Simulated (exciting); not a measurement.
Two BSE runs for the Cl L₂,₃ edge of NaClO4, space group I-42m. Run A: exciting, all-electron LAPW+lo, LDA, exchange and screened direct term (singlet BSE), 3×3×4 shifted k points, 27 conduction bands, |G+q| up to 3 bohr⁻¹ (2.5 in the exchange term), full RPA screening with nempty = 54, Lorentzian half width 0.45 eV. Run B differs in one setting: k mesh, kernel cutoff, basis, band set, screening or width.

Energy from the Kohn–Sham onset, core level to the lowest empty state found on the meshes used; one zero for both, scaled to A's maximum:

```
E (eV)     A     B
  -9.0  0.01  0.01
  -8.5  0.01  0.01
  -8.0  0.02  0.02
  -7.5  0.02  0.02
  -7.0  0.03  0.03
  -6.5  0.04  0.04
  -6.0  0.06  0.05
  -5.5  0.11  0.09
  -5.0  0.25  0.18
  -4.5  0.68  0.47
  -4.0  0.59  0.75
  -3.5  0.27  0.34
  -3.0  0.29  0.26
  -2.5  0.40  0.42
  -2.0  0.18  0.25
  -1.5  0.09  0.12
  -1.0  0.07  0.08
  -0.5  0.06  0.07
   0.0  0.06  0.07
   0.5  0.07  0.08
   1.0  0.08  0.09
   1.5  0.10  0.12
   2.0  0.16  0.18
   2.5  0.21  0.23
   3.0  0.28  0.30
   3.5  0.42  0.42
   4.0  0.79  0.74
   4.5  0.94  0.91
   5.0  0.62  0.62
   5.5  0.55  0.55
   6.0  0.62  0.60
   6.5  0.44  0.43
   7.0  0.31  0.30
   7.5  0.23  0.23
   8.0  0.18  0.18
   8.5  0.16  0.15
   9.0  0.15  0.14
   9.5  0.13  0.13
  10.0  0.14  0.13
  10.5  0.15  0.15
  11.0  0.17  0.17
  11.5  0.18  0.17
  12.0  0.21  0.21
  12.5  0.24  0.23
  13.0  0.24  0.24
  13.5  0.28  0.26
  14.0  0.27  0.27
  14.5  0.27  0.27
  15.0  0.27  0.27
  15.5  0.25  0.25
  16.0  0.22  0.23
  16.5  0.23  0.24
```

**Question.** Which is the likeliest?

The cutoff of the screened term (bohr⁻¹) from 3 to 2 and cutoff of the exchange term (bohr⁻¹) from 2.5 to 2. Against run A the r.m.s. difference is 12 %. The highest maximum lies at 4.3 eV (0.94), against 4.3 eV (1.00). The first bright state moves from -4.36 to -4.21 eV. The kernels miss the short-range part of the Coulomb interaction, its components above their cutoff. Other settings could leave a like mark; this is the change that was made.

Wall times in the study that this comes from, which may hold more runs than are used here (exciting, LDA, LAPW, NaClO4, 6 atoms), on shared hosts:

| run | k-mesh | empty bands | hardware | runs | wall time |
| --- | --- | --- | --- | --- | --- |
| SCF | 4×4×4 | – | 4 MPI ranks of Intel Xeon at 2.70GHz | 2 | 3.1 to 3.2 min each |
| core-level BSE | 3×3×4 | 27 | 4 MPI ranks of Intel Xeon at 2.70GHz | 1 | 32 min |
| independent-particle core spectrum, from stored matrix elements | 3×3×4 | 27 | 4 threads of Intel Xeon at 2.70GHz | 1 | 3 s |
| core-level BSE without the direct term, from stored matrix elements | 3×3×4 | 27 | 4 threads of Intel Xeon at 2.70GHz | 1 | 2.7 min |
| core-level BSE (altered settings) | 3×3×4 | 27 | 4 MPI ranks of Intel Xeon at 2.70GHz | 1 | 16 min |
| SCF (altered settings) | 4×4×4 | – | 4 MPI ranks of Intel Xeon at 2.70GHz | 1 | 3 min |
| core-level BSE (altered settings) | 2×2×3 | 27 | 4 MPI ranks of Intel Xeon at 2.70GHz | 1 | 7.3 min |

Each time is that of one step. Some steps read the files of earlier runs, which need not all be listed here.

[Banner, clock and machine lines of the logs are left out without a mark of their own.]

[Logs are printed without paths, hosts, clocks, repeated set-up lines and the standing remarks that a program may print on its own settings, such as how far it seeks lower states.]

[Hosts, paths, dates, database ids (printed as entryN), source tags and the programs' standing remarks are cut or masked in the printed files.]
